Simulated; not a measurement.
# Polarisability and absorbance of two-dimensional NiH2SO (model structure)

A sheet has no bulk dielectric constant, so the results for NiH2SO (model structure) are given per area. The structure is a model built here, which may or may not match a known phase.

Main program and level: unnamed code; DFT, PBE, plane-wave PAW, default files, scalar-relativistic, independent-particle optical response without local fields.

## 1. Set-up

The cell holds 5 atoms: 1 Ni, 1 S, 1 O and 2 H. Its edges and angles: a = 3.501 Å, b = 3.501 Å, c = 32.675 Å, α = 90.0°, β = 90.0°, γ = 60.0°. The O of the upper face replaced by S in a single layer of NiH2O2. Vacuum lies along c. The height across the vacuum is the one that the program set for its solve, not the one typed.

## 2. Relaxation

Spectra hang on bond lengths, so the cell is first brought to its minimum.

This step: DFT, PBE, plane-wave PAW, default files, scalar-relativistic, relaxation.

The input, input.yaml:

```yaml
crystal:
  lattice:
    - [3.50064338, 0.0, 0.0]
    - [1.74955459, 3.03208885, 0.0]
    - [0.0, 0.0, 19.99636935]
  atoms:
    - { symbol: Ni, position: [0.3358932, 0.3325662, 0.5], spin: 1.0 }
    - { symbol: S, position: [0.0, 0.0, 0.55703919] }
    - { symbol: O, position: [0.6684594, 0.6684594, 0.44296081] }
    - { symbol: H, position: [0.98215451, 0.01435151, 0.61095709] }
    - { symbol: H, position: [0.65410789, 0.68630489, 0.38904291] }
  periodic: [true, true, false]
magnetization:
  spin_polarized: true
kpoints:
  mp_grid: { grid: [9, 9, 1] }
scf:
  occupations: { method: fermi_dirac, width: 0.05 }
hamiltonian:
  xc: pbe
  pseudopotentials: { kind: paw }
output:
  forces: true
  stress: true
relax:
  f_tol: 0.02
  max_steps: 50
  cell: {}
```

On the command line:

```bash
dft run input.yaml --threads 4 --pin off --max-ram 8192MiB --backend cpu --events-out ev --progress --plain --runs-dir out
```

Numbers of over 12 decimals in the logs are rounded to 6 here.

What it wrote:

```text
Warning: crystal.periodic: the lattice vector that does not repeat stood 0.000° off the slab's normal, 19.996 Å along it as the deck builds it. The run solves the slab on a vector along the normal, 32.675 Å long, with every atom where it was (on the deck's vector they left 15.56 Å outside them, and the widest stretch free of ions among them is 1.14 Å). A fractional position that the run reports is one of the run's ce [...]
crystal.periodic: the lattice vector that does not repeat stood 0.000° off the slab's normal, 19.996 Å along it as the deck builds it. The run solves the slab on a vector along the normal, 32.675 Å long, with every atom where it was (on the deck's vector they left 15.56 Å outside them, and the widest stretch free of ions among them is 1.14 Å). A fractional position that the run reports is one of the run's cell, which [...]
Engine: dft, x86_64-unknown-linux-gnu
Pseudopotentials: kind: paw
Pseudopotential: Ni, paw, valence charge 18, recommended cutoff 420 eV (normal), Ni.paw
Pseudopotential: S, paw, valence charge 6, recommended cutoff 420 eV (normal), S.paw
Pseudopotential: O, paw, valence charge 6, recommended cutoff 420 eV (normal), O.paw
Pseudopotential: H, paw, valence charge 1, recommended cutoff 420 eV (normal), H.paw
Functional definition: PBE
  parameter kappa = 0.804
  parameter beta = 0.066725
  exchange = pbe_x(kappa = kappa, mu = beta*pi^2/3)
  correlation = pbe_c(beta = beta)
Crystal: 5 atoms, lattice volume = 346.821 Å³
Basis set: ecut = 420 eV, 6747 PW (Γ), exchange–correlation on 48×48×450 points (8 copies of the dense FFT grid, shifted against one another)
Bands: 22, of which v1, the nominal top of the filled ones, is band 16 counted from 1 (15 counted from 0)
Symmetry: 1 space group operations
Space group: P1 (ITA 1), of the structure as read, at distance tolerance 7.0e-5 Å
Magnetic group: BNS 1.1 (UNI 1), of the structure as read, at distance tolerance 7.0e-5 Å
k-points: 41 of 81 (time reversal used)
Non-local potential: Ni, projectors of the file, l = 0: 3, l = 1: 2, l = 2: 3, l = 3: 1
Non-local potential: S, projectors of the file, l = 0: 2, l = 1: 2, l = 2: 2
Non-local potential: O, projectors of the file, l = 0: 2, l = 1: 2, l = 2: 1
Non-local potential: H, projectors of the file, l = 0: 2, l = 1: 1
PAW form: soft (Blöchl's): semilocal exchange-correlation on the pseudo side does not see the compensation charge
PAW one-centre angular grid: Ni, 590 points (default); XC on 64 Gauss nodes
PAW one-centre angular grid: S, 110 points (default); XC on 64 Gauss nodes
PAW one-centre angular grid: O, 110 points (default); XC on 64 Gauss nodes
PAW one-centre angular grid: H, 110 points (default); XC on 64 Gauss nodes
Initial density: superposition of atomic densities (neutral atoms: chi_scale 0, normalization atom)
Starting moments: Σ|m| = 1 μB on 1 of 5 sites
Initial wavefunctions: pseudopotential atomic-orbital guess
Functional: x = pbe(κ = 0.804, μ = 0.219515), c = pbe(β = 0.066725)
SCF iter   1: F=—  HF=-7339.290730 eV  |F-HF|=—  |Δ(HF+E_count)|=         —  Δρ=2.87e-2 (↑2.87e-2 ↓2.81e-2)  dr2=7.45e0  dr2_m=7.26e-1  M=1.662 μB ∫|m|=1.677 μB  β_m=0.30  ethr=3.10e-3  ⟨swp⟩=12.8  Hψ=14915  notcnv=0
Mixer restart at iter 1: flushing history
preconditioner: auto → LDOS  [metal: Δε(μ)=0.003 eV  Ē_g=11.159 eV  σ=0.050 eV  W_gap=0.01  n_scr=18 (ndim 8)  ℏωp=9.8 eV  f_vac=0.786  D(μ)=3.47/eV (n_scr^D=12)]
spin=Collinear: LDOS preconditioning applied to the charge; magnetization (m = ρ↑ − ρ↓) channel mixes plain (no charge-response kernel on spin).
SCF iter   2: F=—  HF=-7338.614513 eV  |F-HF|=—  |Δ(HF+E_count)|=   6.76e-1  Δρ=2.16e-2 (↑1.68e-2 ↓2.16e-2)  dr2=2.46e0  dr2_m=5.51e-1  M=1.812 μB ∫|m|=1.831 μB  β_m=0.51  ethr=3.10e-3  ⟨swp⟩=3.0  Hψ=4083  notcnv=0  defer=82
preconditioner: auto → Resta (q_TF=auto, 1.834 Å⁻¹)  ε∞=1.9  [insulator: Δε(μ)=0.161 eV  Ē_g=10.507 eV  σ=0.050 eV  W_gap=0.63  n_scr=18 (ndim 8)  ℏωp=9.8 eV  f_vac=0.793  D(μ)=2.10/eV (n_scr^D=10)  ε∞_Penn≈1.9  vacuum switching on, ρ_ref=8.0e-3 e/Å³]
spin=Collinear: Resta preconditioning applied to the charge; magnetization (m = ρ↑ − ρ↓) channel mixes plain (no charge-response kernel on spin).
SCF iter   3: F=—  HF=-7338.602226 eV  |F-HF|=—  |Δ(HF+E_count)|=   1.23e-2  Δρ=1.20e-2 (↑1.20e-2 ↓1.11e-2)  dr2=1.16e0  dr2_m=2.62e-2  M=1.911 μB ∫|m|=1.942 μB  β_m=0.44  ethr=3.10e-3  ⟨swp⟩=5.1  Hψ=4682  notcnv=0  defer=83
SCF iter   4: F=—  HF=-7338.556555 eV  |F-HF|=—  |Δ(HF+E_count)|=   4.57e-2  Δρ=7.81e-3 (↑2.98e-3 ↓7.81e-3)  dr2=1.76e-1  dr2_m=5.50e-2  M=1.994 μB ∫|m|=2.039 μB  β_m=0.42  ethr=3.10e-3  ⟨swp⟩=3.9  Hψ=4490  notcnv=0  defer=82
SCF iter   5: F=—  HF=-7338.531193 eV  |F-HF|=—  |Δ(HF+E_count)|=         —  Δρ=1.87e-3 (↑1.46e-3 ↓1.87e-3)  dr2=8.99e-3  dr2_m=5.73e-3  M=1.995 μB ∫|m|=2.047 μB  β_m=0.42  ethr=5.51e-4  ⟨swp⟩=3.1  Hψ=3533  notcnv=0  defer=84
SCF iter   6: F=—  HF=-7338.533181 eV  |F-HF|=—  |Δ(HF+E_count)|=   1.99e-3  Δρ=8.52e-4 (↑7.90e-4 ↓8.52e-4)  dr2=1.34e-3  dr2_m=1.47e-3  M=1.997 μB ∫|m|=2.055 μB  β_m=0.64  ethr=2.81e-5  ⟨swp⟩=2.7  Hψ=3191  notcnv=0  defer=82
SCF iter   7: F=—  HF=-7338.535115 eV  |F-HF|=—  |Δ(HF+E_count)|=   1.93e-3  Δρ=3.03e-4 (↑3.03e-4 ↓1.89e-4)  dr2=9.36e-4  dr2_m=1.26e-4  M=1.997 μB ∫|m|=2.060 μB  β_m=0.58  ethr=4.20e-6  ⟨swp⟩=3.5  Hψ=3934  notcnv=0  defer=82
SCF iter   8: F=—  HF=-7338.535142 eV  |F-HF|=—  |Δ(HF+E_count)|=   2.68e-5  Δρ=1.15e-4 (↑6.03e-5 ↓1.15e-4)  dr2=5.22e-5  dr2_m=1.77e-5  M=1.997 μB ∫|m|=2.064 μB  β_m=0.66  ethr=2.92e-6  ⟨swp⟩=2.6  Hψ=3147  notcnv=0  defer=82
SCF iter   9: F=—  HF=-7338.535118 eV  |F-HF|=—  |Δ(HF+E_count)|=   2.36e-5  Δρ=3.47e-5 (↑2.68e-5 ↓3.47e-5)  dr2=7.28e-6  dr2_m=2.10e-6  M=1.997 μB ∫|m|=2.065 μB  β_m=0.72  ethr=1.63e-7  ⟨swp⟩=2.5  Hψ=3050  notcnv=0  defer=82
SCF iter  10: F=—  HF=-7338.535124 eV  |F-HF|=—  |Δ(HF+E_count)|=   5.53e-6  Δρ=7.83e-6 (↑7.83e-6 ↓6.14e-6)  dr2=6.11e-7  dr2_m=4.47e-8  M=1.997 μB ∫|m|=2.065 μB  β_m=0.70  ethr=2.28e-8  ⟨swp⟩=2.8  Hψ=3285  notcnv=0  defer=82
SCF iter  11: F=—  HF=-7338.535125 eV  |F-HF|=—  |Δ(HF+E_count)|=   9.30e-7  Δρ=4.28e-6 (↑3.58e-6 ↓4.28e-6)  dr2=1.56e-7  dr2_m=6.08e-9  M=1.997 μB ∫|m|=2.065 μB  β_m=0.71  ethr=1.91e-9  ⟨swp⟩=2.4  Hψ=2994  notcnv=0  defer=82
SCF iter  12: F=—  HF=-7338.535125 eV  |F-HF|=—  |Δ(HF+E_count)|=   6.18e-8  Δρ=1.69e-6 (↑1.69e-6 ↓6.45e-7)  dr2=1.57e-8  dr2_m=2.49e-9  M=1.997 μB ∫|m|=2.065 μB  β_m=0.71  ethr=4.88e-10  ⟨swp⟩=2.4  Hψ=2925  notcnv=0  defer=82
[...]
SCF 3 converged in 9 iterations: F = -7340.353939 eV  dr2 = 3.11e-8
relax step   3: F+E_penalty+E_count = -7340.35393929 eV  Δ(F+E_penalty+E_count) = -3.172e-1 eV  max|allowed force component| = 1.699e0 eV/Å  Δτ_max = 0.1571 Å  P = -0.513 N/m  Ω = 343.562 Å³  energy of the carried Pulay correction = +1.253e-3 eV  fix = [c, alpha, beta]  reactions: c -0.000 N/m; alpha -0.000, beta +0.000 N/m/rad  (9 SCF iters, dr2 threshold 5.00e-7 eV, accepted)
[...]
relax step   4: F+E_penalty+E_count = -7340.40488270 eV  Δ(F+E_penalty+E_count) = -5.094e-2 eV  max|allowed force component| = 1.654e-1 eV/Å  Δτ_max = 0.0838 Å  P = -0.260 N/m  Ω = 342.805 Å³  energy of the carried Pulay correction = +1.546e-3 eV  fix = [c, alpha, beta]  reactions: c +0.000 N/m; alpha -0.000, beta -0.000 N/m/rad  (9 SCF iters, dr2 threshold 5.00e-7 eV, accepted)
[...]
relax step   5: F+E_penalty+E_count = -7340.40693516 eV  Δ(F+E_penalty+E_count) = -2.052e-3 eV  max|allowed force component| = 4.960e-2 eV/Å  Δτ_max = 0.0088 Å  P = -0.060 N/m  Ω = 340.740 Å³  energy of the carried Pulay correction = +2.347e-3 eV  fix = [c, alpha, beta]  reactions: c +0.000 N/m; alpha -0.000, beta -0.000 N/m/rad  (8 SCF iters, dr2 threshold 5.00e-7 eV, accepted)
[...]
relax step   6: F+E_penalty+E_count = -7340.40714278 eV  Δ(F+E_penalty+E_count) = -2.076e-4 eV  max|allowed force component| = 4.200e-3 eV/Å  Δτ_max = 0.0057 Å  P = -0.003 N/m  Ω = 340.552 Å³  energy of the carried Pulay correction = +2.420e-3 eV  fix = [c, alpha, beta]  reactions: c +0.000 N/m; alpha +0.000, beta -0.000 N/m/rad  (8 SCF iters, dr2 threshold 1.54e-7 eV, accepted)
Initial wavefunctions: pseudopotential atomic-orbital guess (no wavefunctions were taken with the density)
iter 1 solved again at ethr=6.32e-7 eV; its pass at ethr=3.10e-3 eV (dr2=2.02e-4 eV) is discarded
SCF iter   1: F=—  HF=-7340.405060 eV  |F-HF|=—  |Δ(HF+E_count)|=         —  Δρ=2.56e-5 (↑2.45e-5 ↓2.56e-5)  dr2=3.34e-6  dr2_m=4.09e-8  M=1.982 μB ∫|m|=2.042 μB  β_m=0.65  ethr=6.32e-7  ⟨swp⟩=4.7  Hψ=17984  notcnv=0
preconditioner: auto → Resta (q_TF=auto, 1.840 Å⁻¹)  ε∞=2.0  [insulator: Δε(μ)=0.218 eV  Ē_g=9.726 eV  σ=0.050 eV  W_gap=0.72  n_scr=18 (ndim 8)  ℏωp=9.9 eV  f_vac=0.810  D(μ)=0.33/eV (n_scr^D=4)  ε∞_Penn≈2.0  vacuum switching on, ρ_ref=6.9e-3 e/Å³]
spin=Collinear: Resta preconditioning applied to the charge; magnetization (m = ρ↑ − ρ↓) channel mixes plain (no charge-response kernel on spin).
SCF iter   2: F=—  HF=-7340.405052 eV  |F-HF|=—  |Δ(HF+E_count)|=   7.81e-6  Δρ=1.94e-5 (↑1.65e-5 ↓1.94e-5)  dr2=4.82e-6  dr2_m=1.88e-8  M=1.982 μB ∫|m|=2.042 μB  β_m=0.30  ethr=1.04e-8  ⟨swp⟩=3.2  Hψ=3840  notcnv=0
SCF iter   3: F=—  HF=-7340.405053 eV  |F-HF|=—  |Δ(HF+E_count)|=   1.54e-6  Δρ=9.81e-6 (↑9.81e-6 ↓9.80e-6)  dr2=3.34e-7  dr2_m=5.04e-9  M=1.982 μB ∫|m|=2.042 μB  β_m=0.62  ethr=1.04e-8  ⟨swp⟩=2.0  Hψ=2681  notcnv=0
SCF iter   4: F=—  HF=-7340.405056 eV  |F-HF|=—  |Δ(HF+E_count)|=   2.23e-6  Δρ=4.57e-6 (↑2.36e-6 ↓4.57e-6)  dr2=1.57e-7  dr2_m=6.76e-9  M=1.982 μB ∫|m|=2.042 μB  β_m=0.52  ethr=1.04e-9  ⟨swp⟩=2.7  Hψ=3042  notcnv=0
SCF iter   5: F=—  HF=-7340.405056 eV  |F-HF|=—  |Δ(HF+E_count)|=   3.14e-9  Δρ=1.41e-6 (↑1.41e-6 ↓1.36e-6)  dr2=8.44e-9  dr2_m=3.67e-9  M=1.982 μB ∫|m|=2.042 μB  β_m=0.62  ethr=4.91e-10  ⟨swp⟩=2.9  Hψ=3069  notcnv=0
SCF iter   6: F=—  HF=-7340.405056 eV  |F-HF|=—  |Δ(HF+E_count)|=   2.09e-8  Δρ=1.81e-6 (↑3.80e-7 ↓1.81e-6)  dr2=1.08e-8  dr2_m=2.59e-9  M=1.982 μB ∫|m|=2.042 μB  β_m=0.62  ethr=2.64e-11  ⟨swp⟩=2.9  Hψ=3299  notcnv=0
SCF iter   7: F=—  HF=-7340.405056 eV  |F-HF|=—  |Δ(HF+E_count)|=   1.83e-8  Δρ=6.81e-7 (↑6.81e-7 ↓2.85e-7)  dr2=1.72e-9  dr2_m=4.44e-10  M=1.982 μB ∫|m|=2.042 μB  β_m=0.60  ethr=2.64e-11  ⟨swp⟩=2.2  Hψ=3193  notcnv=0
SCF iter   8: F=—  HF=-7340.405056 eV  |F-HF|=—  |Δ(HF+E_count)|=  2.54e-10  Δρ=3.19e-7 (↑1.52e-7 ↓3.19e-7)  dr2=1.40e-10  dr2_m=1.47e-10  M=1.982 μB ∫|m|=2.042 μB  β_m=0.72  ethr=5.37e-12  ⟨swp⟩=2.7  Hψ=3051  notcnv=0
SCF iter   9: F=—  HF=-7340.405056 eV  |F-HF|=—  |Δ(HF+E_count)|=  1.75e-10  Δρ=3.63e-8 (↑2.06e-8 ↓3.63e-8)  dr2=5.34e-12  dr2_m=1.95e-12  M=1.982 μB ∫|m|=2.042 μB  β_m=0.86  ethr=1.00e-12  ⟨swp⟩=2.7  Hψ=2943  notcnv=0
SCF iter  10: F=-7340.405056 eV  HF=-7340.405056 eV  |F-HF|=1.46e-11  |Δ(HF+E_count)|=  6.09e-11  Δρ=1.02e-8 (↑1.02e-8 ↓9.83e-9)  dr2=1.20e-12  dr2_m=1.16e-14  M=1.982 μB ∫|m|=2.042 μB  ethr=1.00e-12  ⟨swp⟩=6.0  Hψ=9082  notcnv=0
SCF 7 converged in 10 iterations: F = -7340.405056 eV  dr2 = 1.20e-12
relax step   7: F+E_penalty+E_count = -7340.40505573 eV  Δ(F+E_penalty+E_count) = +2.087e-3 eV  max|allowed force component| = 4.353e-3 eV/Å  Δτ_max = 0.0000 Å  P = -0.046 N/m  Ω = 340.552 Å³  fix = [c, alpha, beta]  reactions: c -0.000 N/m; alpha -0.000, beta -0.000 N/m/rad  stress off target by 4.97e-2 N/m on what of the cell is left free  SCF on the basis re-selected at this cell (its energy is not comparable with the rows above)  (10 SCF iters)
basis re-selected at this cell: Δ(F+E_penalty+E_count) = +2.087e-3 eV, ΔP = -0.043 N/m vs the last step (what re-selecting the basis moved, of the pressure what is left beyond the Pulay correction that the steps carried, after the strain that the cell walked since its last selection, with what the two solves' SCF thresholds leave and, on support functions, any second-order correction that the steps lacked; it is no m [...]
SCF converged after 10 iterations
Magnetization: 1.9817 μB (16.9909 up, 15.0091 down)
Absolute magnetization: 2.0421 μB (∫|ρ↑−ρ↓|, with the PAW one-centre terms)
Spin contamination: 0.0051 ħ² per cell (⟨S²⟩ above its minimum at these occupations)
Per-site moments (μB) at R_I (Å): [(1.405929, 0.923562), (0.071448, 0.559888), (0.062129, 0.400626), (0.00449845, 0.559888), (0.00119401, 0.400626)]
Free energy (F): -7340.405056 eV
Harris-Foulkes:  -7340.405056 eV  (|F-HF|=1.46e-11)
Internal energy: -7340.401407 eV  (E = F + TS)
E sigma→0 (E₀):  -7340.403231 eV
Entropy (-TS):   -0.003649 eV (-0.730 meV/atom)
Fermi energy:    -2.727570 eV
--- Per-component energies (eV) ---
  E_band       = -825.587979
  E_kinetic    = 586.843432
  E_local      = -68275.642532  (includes V_loc(G=0)·N_el)
  E_nonlocal   = 720.669984
  E_hartree    = 33512.058994
  E_xc         = -270.791615
  E_vxc        = -310.203817  (∫ρ·V_xc dr)
  E_paw        = -2392.016310  (= ΣΔE_a)
  E_vpaw       = -571.373392  (= ΣTr[D̂ρ^β])
  E_aug_tail   = 0.000405  (compensation charges beyond the density's cutoff)
  E_ewald      = 28778.476235
  E_smearing   = -0.003649  (= −TS)
  E_closure    = 0.000000  (closes the sum)
  Σ components = -7340.405056   (vs F -7340.405056, Δ=0.00e0)
--- Forces (eV/Å), atoms counted from 1 ---
  atom   1  Ni     0.00066370     0.00058565    -0.00435318
  atom   2  S     -0.00017163     0.00001146    -0.00137521
  atom   3  O     -0.00023852    -0.00057465    -0.00006837
  atom   4  H     -0.00032430     0.00034591     0.00246464
  atom   5  H      0.00007072    -0.00036830     0.00333063
  max |Σ_I F_I| component: 1.49e-6 eV/Å
--- 2D stress c σ (N/m, compression-positive) ---
       -0.049648       0.000235       0.000000
        0.000235      -0.043236       0.000000
        0.000000       0.000000      -0.000000
  P = ½ c Tr σ = -0.0464 N/m
--- Relaxed structure (6 steps of the walk, 6 accepted, 1 SCFs on fresh bases) ---
  F+E_penalty+E_count = -7340.40505573 eV   max|allowed force component| = 4.353e-3 eV/Å   (the final SCF, on the basis selected at the relaxed cell)
  cell:  # Å, volume = 340.5524 Å³
    - [3.469861, 0.000372313, 0]
    - [1.734492, 3.003889, 0]
    - [0, 0, 32.674956]
  atoms:
    - { symbol: Ni, position: [0.328125, 0.340196, 0.302450] }
    - { symbol: S, position: [-0.00522263, 0.00693101, 0.336100] }
    - { symbol: O, position: [0.661350, 0.673854, 0.271740] }
    - { symbol: H, position: [0.995136, 0.00660619, 0.377640] }
    - { symbol: H, position: [0.661227, 0.674095, 0.242017] }
```

It took 56 s on 4 threads of Intel Xeon 6975P-C (Granite Rapids), shared host; peak memory 1.2 GiB.

With the open boundary the program solves in a cell lengthened to 32.7 Å along the normal; volumes below are of that cell.

The steps of the relaxation:

| step | energy less that of the first step (eV) | largest force component (eV/Å) | volume (Å³) |
| --- | --- | --- | --- |
| 1 | 0.0000 | 14.8872 | 346.82 |
| 2 | -1.5016 | 4.9253 | 352.79 |
| 3 | -1.8188 | 1.6994 | 343.56 |
| 4 | -1.8698 | 0.1654 | 342.80 |
| 5 | -1.8718 | 0.0496 | 340.74 |
| 6 | -1.8720 | 0.0042 | 340.55 |
| 7* | -1.8699 | 0.0044 | 340.55 |

Relaxation steps marked * repeat the geometry before them on a plane-wave basis chosen anew for their cell, so energy and pressure can jump there.

```csv
cell as run,before,after,change
a (Å),3.501,3.470,-0.9 %
b (Å),3.501,3.469,-0.9 %
γ (°),60.01,59.99,-0.0 %
```

The atoms that moved most (Å, along periodic axes as changes of fractional coordinates times the final cell, across vacuum about the mean position):

```csv
atom,dx,dy,dz,length
S2,-0.006,0.021,-0.157,0.158
H5,0.004,-0.037,0.128,0.134
H4,0.032,-0.023,0.122,0.129
Ni1,-0.014,0.023,-0.116,0.119
O3,-0.015,0.016,0.021,0.031
```

Final coordinates:

```xyz
5
Lattice="3.4699 0.0004 0.0000 1.7345 3.0039 0.0000 0.0000 0.0000 32.6750" Properties=species:S:1:pos:R:3
Ni    1.7286    1.0220    9.8825
S    -0.0061    0.0208   10.9821
O     3.4636    2.0244    8.8791
H     3.4644    0.0202   12.3394
H     3.4636    2.0252    7.9079
```

The relaxation ends with a largest force component of 0.0044 eV/Å.

[end of part 1 of 2]

[Logs are printed without paths, hosts, clocks, repeated set-up lines and the standing remarks that a program may print on its own settings, such as how far it seeks lower states.]

[Hosts, paths, dates, database ids (printed as entryN), source tags and the programs' standing remarks are cut or masked in the printed files.]
